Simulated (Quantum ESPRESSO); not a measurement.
# Phonon transport in ZnS (F-43m) with pw.x and phono3py, part 2 of 5

How well does the lattice of ZnS conduct heat, and how do the transport settings change the answer?

Experimental results on record:
- thermal conductivity 27 W/m/K near room temperature (given in “Combining the AFLOW GIBBS and Elastic Libraries to efficiently and robustly screen thermo-mechanical properties of solids”, 2017, arXiv:1611.05714)

Quantum ESPRESSO 7.5; DFT LDA, scalar-relativistic, plane waves, GBRV ultrasoft pseudopotentials.

So far. Step 2 (A first coarse run): The start is under -5.2 GPa at this level and looks like an insulator or semiconductor on this mesh.

The database entry behind the starting cell differs from later determinations by our own check (about 0.1 % short), so it need not match the best structure at ambient conditions.

## Step 3: Finding the static equilibrium

The vibrations must be taken about the equilibrium of this functional, not about the starting cell, so the structure is relaxed.

relax.in

```
&control
   calculation = 'vc-relax'
   prefix = 'x'
   outdir = './tmp'
   pseudo_dir = './pseudo'
   tprnfor = .true.
   tstress = .true.
   forc_conv_thr = 2.0d-05
   etot_conv_thr = 1.0d-07
   nstep = 40
/
&system
   ibrav = 0
   nat = 2
   ntyp = 2
   ecutwfc = 45.0
   ecutrho = 270.0
   occupations = 'fixed'
   nbnd = 15
/
&electrons
   conv_thr = 1.0d-11
   mixing_beta = 0.7
   electron_maxstep = 100
/
&ions
/
&cell
   press_conv_thr = 0.1
/
ATOMIC_SPECIES
 Zn     65.3800  Zn.upf
 S      32.0600  S.upf
CELL_PARAMETERS angstrom
     0.000000000    2.702000000    2.702000000
     2.702000000    0.000000000    2.702000000
     2.702000000    2.702000000    0.000000000
ATOMIC_POSITIONS crystal
 Zn     0.250000000   0.250000000   0.250000000
 S      0.000000000   0.000000000   0.000000000
K_POINTS automatic
 10 10 10 0 0 0
```

Command:

```
> OMP_NUM_THREADS=1 mpirun -n 8 pw.x -nk 8 -in relax.in > relax.out
```

The program printed:

```text
[banner, memory and clock lines left out]
Program PWSCF v.7.5

     Message from routine setup:
     using ibrav=0 with symmetry is DISCOURAGED, use correct ibrav instead

     G-vector sticks info

     bravais-lattice index     =            0
     lattice parameter (alat)  =       7.2210  a.u.
     unit-cell volume          =     266.2457 (a.u.)^3
     number of atoms/cell      =            2
     number of atomic types    =            2
     number of electrons       =        26.00
     number of Kohn-Sham states=           15
     kinetic-energy cutoff     =      45.0000  Ry
     charge density cutoff     =     270.0000  Ry
     scf convergence threshold =      1.0E-11
     mixing beta               =       0.7000
     number of iterations used =            8  plain     mixing
     energy convergence thresh.=      1.0E-07
     force convergence thresh. =      2.0E-05
     press convergence thresh. =      1.0E-01
     Exchange-correlation=  SLA  PZ   NOGX NOGC
                           (   1   1   0   0   0   0   0)
     nstep                     =           40

     celldm(1)=   7.221031  celldm(2)=   0.000000  celldm(3)=   0.000000
     celldm(4)=   0.000000  celldm(5)=   0.000000  celldm(6)=   0.000000

     crystal axes: (cart. coord. in units of alat)
               a(1) = (   0.000000   0.707107   0.707107 )
               a(2) = (   0.707107   0.000000   0.707107 )
               a(3) = (   0.707107   0.707107   0.000000 )

     reciprocal axes: (cart. coord. in units 2 pi/alat)
               b(1) = ( -0.707107  0.707107  0.707107 )
               b(2) = (  0.707107 -0.707107  0.707107 )
               b(3) = (  0.707107  0.707107 -0.707107 )

     PseudoPot. # 1 for Zn read from file:
     ./pseudo/Zn.upf
     Pseudo is Ultrasoft, Zval = 20.0
     Using radial grid of  943 points,  6 beta functions with:
                l(1) =   0
                l(2) =   0
                l(3) =   1
                l(4) =   1
                l(5) =   2
                l(6) =   2
     Q(r) pseudized with  8 coefficients,  rinner =    1.100   1.100   1.100
                                                       1.100   1.100

     PseudoPot. # 2 for S  read from file:
     ./pseudo/S.upf
     Pseudo is Ultrasoft + core correction, Zval =  6.0
     Using radial grid of  907 points,  6 beta functions with:
                l(1) =   0
                l(2) =   0
                l(3) =   1
                l(4) =   1
                l(5) =   2
                l(6) =   2
     Q(r) pseudized with  8 coefficients,  rinner =    1.300   1.300   1.300
                                                       1.300   1.300

     atomic species   valence    mass     pseudopotential
     Zn               20.00    65.38000     Zn( 1.00)
     S                 6.00    32.06000     S ( 1.00)

     24 Sym. Ops. (no inversion) found

   Cartesian axes

     site n.     atom                  positions (alat units)
         1        Zn     tau(   1) = (   0.3535534   0.3535534   0.3535534  )
         2        S      tau(   2) = (   0.0000000   0.0000000   0.0000000  )

     number of k points=    47
                       cart. coord. in units 2pi/alat
        k(    1) = (   0.0000000   0.0000000   0.0000000), wk =   0.0020000
        k(    2) = (   0.0707107   0.0707107  -0.0707107), wk =   0.0160000
        k(    3) = (   0.1414214   0.1414214  -0.1414214), wk =   0.0160000
        k(    4) = (   0.2121320   0.2121320  -0.2121320), wk =   0.0160000
        k(    5) = (   0.2828427   0.2828427  -0.2828427), wk =   0.0160000
        k(    6) = (  -0.3535534  -0.3535534   0.3535534), wk =   0.0080000
        k(    7) = (   0.1414214  -0.0000000   0.0000000), wk =   0.0120000
        k(    8) = (   0.2121320   0.0707107  -0.0707107), wk =   0.0480000
        k(    9) = (   0.2828427   0.1414214  -0.1414214), wk =   0.0480000
        k(   10) = (   0.3535534   0.2121320  -0.2121320), wk =   0.0480000
        k(   11) = (  -0.2828427  -0.4242641   0.4242641), wk =   0.0480000
        k(   12) = (  -0.2121320  -0.3535534   0.3535534), wk =   0.0480000
        k(   13) = (  -0.1414214  -0.2828427   0.2828427), wk =   0.0480000
        k(   14) = (  -0.0707107  -0.2121320   0.2121320), wk =   0.0480000
        k(   15) = (   0.0000000  -0.1414214   0.1414214), wk =   0.0240000
        k(   16) = (   0.2828427  -0.0000000   0.0000000), wk =   0.0120000
[...]
Dense  grid:    19891 G-vectors     FFT dimensions: (  40,  40,  40)

     Smooth grid:    10969 G-vectors     FFT dimensions: (  32,  32,  32)

     Initial potential from superposition of free atoms

     starting charge      25.9999, renormalised to      26.0000
     Starting wfcs are   17 randomized atomic wfcs

     per-process dynamical memory:    29.2 Mb

     Self-consistent Calculation

     iteration #  1     ecut=    45.00 Ry     beta= 0.70
     Davidson diagonalization with overlap
     ethr =  1.00E-02,  avg # of iterations =  3.6

     Threshold (ethr) on eigenvalues was too large:
     Diagonalizing with lowered threshold

     Davidson diagonalization with overlap
     ethr =  3.67E-04,  avg # of iterations =  2.5

     total energy              =    -485.40670067 Ry
     estimated scf accuracy    <       0.09705397 Ry

     iteration #  2     ecut=    45.00 Ry     beta= 0.70
     Davidson diagonalization with overlap
     ethr =  3.73E-04,  avg # of iterations =  2.3

     total energy              =    -485.42998097 Ry
     estimated scf accuracy    <       0.08725509 Ry

     iteration #  3     ecut=    45.00 Ry     beta= 0.70
     Davidson diagonalization with overlap
     ethr =  3.36E-04,  avg # of iterations =  2.0

     total energy              =    -485.44814293 Ry
     estimated scf accuracy    <       0.00243811 Ry

     iteration #  4     ecut=    45.00 Ry     beta= 0.70
     Davidson diagonalization with overlap
     ethr =  9.38E-06,  avg # of iterations =  4.1

     total energy              =    -485.44889902 Ry
     estimated scf accuracy    <       0.00020690 Ry

     iteration #  5     ecut=    45.00 Ry     beta= 0.70
     Davidson diagonalization with overlap
     ethr =  7.96E-07,  avg # of iterations =  2.8

     total energy              =    -485.44891958 Ry
     estimated scf accuracy    <       0.00001517 Ry

     iteration #  6     ecut=    45.00 Ry     beta= 0.70
     Davidson diagonalization with overlap
     ethr =  5.84E-08,  avg # of iterations =  3.9

     total energy              =    -485.44892565 Ry
     estimated scf accuracy    <       0.00000012 Ry

     iteration #  7     ecut=    45.00 Ry     beta= 0.70
[...]
S                 6.00    32.06000     S ( 1.00)

     24 Sym. Ops. (no inversion) found

   Cartesian axes

     site n.     atom                  positions (alat units)
         1        Zn     tau(   1) = (   0.3462468   0.3462468   0.3462468  )
         2        S      tau(   2) = (  -0.0000000  -0.0000000   0.0000000  )

     number of k points=    47
                       cart. coord. in units 2pi/alat
[...]
k(   40) = (   0.0000000  -0.2888113   0.4332170), wk =   0.0480000
        k(   41) = (  -0.1444057  -0.5776227   0.7220283), wk =   0.0480000
        k(   42) = (  -0.0722028  -0.5054198   0.6498255), wk =   0.0960000
        k(   43) = (  -0.0000000  -0.4332170   0.5776227), wk =   0.0480000
        k(   44) = (  -0.7220283   0.1444057   0.0000000), wk =   0.0240000
        k(   45) = (  -0.1444057  -0.4332170   0.7220283), wk =   0.0480000
        k(   46) = (  -0.0722028  -0.3610142   0.6498255), wk =   0.0480000
        k(   47) = (  -0.7220283   0.2888113   0.0000000), wk =   0.0240000

     Dense  grid:    18883 G-vectors     FFT dimensions: (  40,  40,  40)

     Smooth grid:    10177 G-vectors     FFT dimensions: (  32,  32,  32)

     Initial potential from superposition of free atoms

     starting charge      25.9999, renormalised to      26.0000
     Starting wfcs are   17 randomized atomic wfcs

     per-process dynamical memory:    34.8 Mb

     Self-consistent Calculation

[...]
c_bands:  1 eigenvalues not converged
     c_bands:  1 eigenvalues not converged
     c_bands:  1 eigenvalues not converged
[...]
total energy              =    -485.45124377 Ry
[...]
iteration #  5     ecut=    45.00 Ry     beta= 0.70
     Davidson diagonalization with overlap
     ethr =  6.61E-07,  avg # of iterations =  2.2

     total energy              =    -485.45126306 Ry
     estimated scf accuracy    <       0.00001240 Ry

     iteration #  6     ecut=    45.00 Ry     beta= 0.70
     Davidson diagonalization with overlap
     ethr =  4.77E-08,  avg # of iterations =  3.6

     total energy              =    -485.45126755 Ry
     estimated scf accuracy    <       0.00000010 Ry

     iteration #  7     ecut=    45.00 Ry     beta= 0.70
     Davidson diagonalization with overlap
     ethr =  3.96E-10,  avg # of iterations =  5.8

     total energy              =    -485.45126771 Ry
     estimated scf accuracy    <       0.00000004 Ry

     iteration #  8     ecut=    45.00 Ry     beta= 0.70
     Davidson diagonalization with overlap
     ethr =  1.64E-10,  avg # of iterations =  2.0

     total energy              =    -485.45126772 Ry
     estimated scf accuracy    <          2.7E-10 Ry

     iteration #  9     ecut=    45.00 Ry     beta= 0.70
     Davidson diagonalization with overlap
     ethr =  1.05E-12,  avg # of iterations =  6.9

     total energy              =    -485.45126772 Ry
     estimated scf accuracy    <          4.2E-11 Ry

     iteration # 10     ecut=    45.00 Ry     beta= 0.70
     Davidson diagonalization with overlap
     ethr =  1.62E-13,  avg # of iterations =  2.6

     total energy              =    -485.45126772 Ry
     estimated scf accuracy    <          7.8E-12 Ry

     iteration # 11     ecut=    45.00 Ry     beta= 0.70
     Davidson diagonalization with overlap
     ethr =  1.00E-13,  avg # of iterations =  1.0

     total energy              =    -485.45126772 Ry
     estimated scf accuracy    <          9.3E-13 Ry

     iteration # 12     ecut=    45.00 Ry     beta= 0.70
     Davidson diagonalization with overlap
     ethr =  1.00E-13,  avg # of iterations =  1.0

     End of self-consistent calculation

          k = 0.0000 0.0000 0.0000 (  1243 PWs)   bands (ev):

[...]
k = 0.2888 0.1444-0.1444 (  1291 PWs)   bands (ev):

[...]
k = 0.3610 0.2166-0.2166 (  1270 PWs)   bands (ev):

[...]
k = 0.0000-0.1444 0.1444 (  1283 PWs)   bands (ev):

[...]
k = 0.2888 0.0000-0.0000 (  1295 PWs)   bands (ev):

[...]
k = 0.3610 0.0722-0.0722 (  1288 PWs)   bands (ev):

[...]
k = 0.4332 0.1444-0.1444 (  1270 PWs)   bands (ev):

[...]
k = 0.0000-0.2888 0.2888 (  1289 PWs)   bands (ev):

[...]
k = 0.4332-0.0000 0.0000 (  1283 PWs)   bands (ev):

[...]
k = 0.5054 0.0722-0.0722 (  1274 PWs)   bands (ev):

[...]
k = 0.5776 0.0000-0.0000 (  1262 PWs)   bands (ev):

[...]
k = 0.2888 0.1444 0.0000 (  1288 PWs)   bands (ev):

[...]
k = 0.3610 0.2166-0.0722 (  1283 PWs)   bands (ev):

[...]
k = 0.4332 0.1444 0.0000 (  1282 PWs)   bands (ev):

[...]
k =-0.2166-0.5054 0.6498 (  1274 PWs)   bands (ev):

[...]
k =-0.1444-0.4332 0.5776 (  1271 PWs)   bands (ev):

[...]
k =-0.0722-0.3610 0.5054 (  1272 PWs)   bands (ev):

[...]
k = 0.0000-0.2888 0.4332 (  1275 PWs)   bands (ev):

  -116.9414 -71.5737 -71.5737 -71.5736  -5.1352   0.7588   0.7886   0.9290
     1.1913   1.2652   3.1277   4.5862   6.0634  12.5680  13.3614

          k =-0.1444-0.5776 0.7220 (  1273 PWs)   bands (ev):

  -116.9413 -71.5737 -71.5737 -71.5737  -4.9180   0.6105   0.9318   0.9870
     1.2589   1.3271   2.8886   4.7793   5.0459  11.2630  11.9757

          k =-0.0722-0.5054 0.6498 (  1268 PWs)   bands (ev):

  -116.9413 -71.5737 -71.5737 -71.5736  -4.8057   0.6871   0.9454   1.0439
     1.2336   1.5309   2.4788   4.2261   4.9708  11.5902  12.7912

          k =-0.0000-0.4332 0.5776 (  1273 PWs)   bands (ev):

  -116.9413 -71.5737 -71.5737 -71.5737  -4.8163   0.7407   0.9177   1.1152
     1.1900   1.5849   2.3745   3.8915   5.2400  11.9397  13.7446

          k =-0.7220 0.1444 0.0000 (  1280 PWs)   bands (ev):

  -116.9414 -71.5738 -71.5737 -71.5737  -4.7682   0.6147   0.9893   1.0296
     1.2606   1.5164   2.4378   4.6569   4.6922  11.0526  11.8208

          k =-0.1444-0.4332 0.7220 (  1277 PWs)   bands (ev):

  -116.9413 -71.5738 -71.5737 -71.5737  -4.8690   0.7477   0.8808   1.0604
     1.2085   1.4495   2.6135   4.2188   5.0805  12.6637  13.1245

          k =-0.0722-0.3610 0.6498 (  1264 PWs)   bands (ev):

  -116.9413 -71.5737 -71.5737 -71.5736  -4.8022   0.7633   0.9118   1.1362
     1.1481   1.6112   2.3756   4.0740   4.8521  12.7880  13.4329

          k =-0.7220 0.2888 0.0000 (  1266 PWs)   bands (ev):

  -116.9413 -71.5737 -71.5737 -71.5737  -4.7643   0.7376   0.9529   1.0784
     1.1879   1.6458   2.3961   4.3098   4.4022  12.4682  13.1414

     highest occupied, lowest unoccupied level (ev):     7.3799    9.5082

!    total energy              =    -485.45126772 Ry
     estimated scf accuracy    <          3.5E-14 Ry

     The total energy is the sum of the following terms:
     one-electron contribution =    -446.91335553 Ry
     hartree contribution      =     230.61816846 Ry
     xc contribution           =     -50.03231781 Ry
     ewald contribution        =    -219.12376284 Ry

     convergence has been achieved in  12 iterations

     Forces acting on atoms (cartesian axes, Ry/au):

     atom    1 type  1   force =    -0.00000000   -0.00000000    0.00000000
     atom    2 type  2   force =     0.00000000    0.00000000   -0.00000000

     Total force =     0.000000     Total SCF correction =     0.000000

     Computing stress (Cartesian axis) and pressure

          total   stress  (Ry/bohr**3)                   (kbar)     P=        0.65
   0.00000439   0.00000000   0.00000000            0.65        0.00        0.00
   0.00000000   0.00000439  -0.00000000            0.00        0.65       -0.00
   0.00000000   0.00000000   0.00000439            0.00        0.00        0.65

     XML data file, charge density, pseudopotentials, collected wavefunctions
```

It took 15 s on 8 MPI ranks of Arm Neoverse V1, shared host.

Step by step:

| step | energy less that of the first step (eV) | largest force (eV/Å) | volume (Å³) |
| --- | --- | --- | --- |
| 1 | 0.0000 | 0.0000 | 39.45 |
| 2 | -0.0230 | 0.0000 | 38.51 |
| 3 | -0.0373 | 0.0000 | 37.12 |
| 4 | -0.0373 | 0.0000 | 37.05 |
| 5 | -0.0373 | 0.0000 | 37.06 |
| 6 | -0.0319 | 0.0000 | 37.06 |

| conventional cell, symmetrised | before | after | change |
| --- | --- | --- | --- |
| a (Å) | 5.404 | 5.292 | -2.1 % |
| b (Å) | 5.404 | 5.292 | -2.1 % |
| c (Å) | 5.404 | 5.292 | -2.1 % |
| volume (Å³/atom) | 19.73 | 18.53 | -6.1 % |

Final coordinates:

```
Zn S
1.0
     0.00000    2.64616    2.64616
     2.64616    0.00000    2.64616
     2.64616    2.64616    0.00000
Zn S
1 1
Direct
  0.25000 0.25000 0.25000
  0.00000 0.00000 0.00000
```

This step gave:

| Item | Value |
| --- | --- |
| volume per atom | 18.53 Å³ |
| pressure | 0.065 GPa |
| gap on the k-mesh | 2.128 eV |

After the last step pw.x solved the final cell once more on a basis chosen for it, which moves the energy without moving the atoms.

(Continued in part 3 of 5.)

[Logs are printed without paths, hosts, clocks, repeated set-up lines and the standing remarks that a program may print on its own settings, such as how far it seeks lower states.]

[Hosts, paths, dates, database ids (printed as entryN), source tags and the programs' standing remarks are cut or masked in the printed files.]

[A step with changed settings may run another functional than the one named; its input shows which.]

[Of the runs on displaced cells, only some may be shown.]
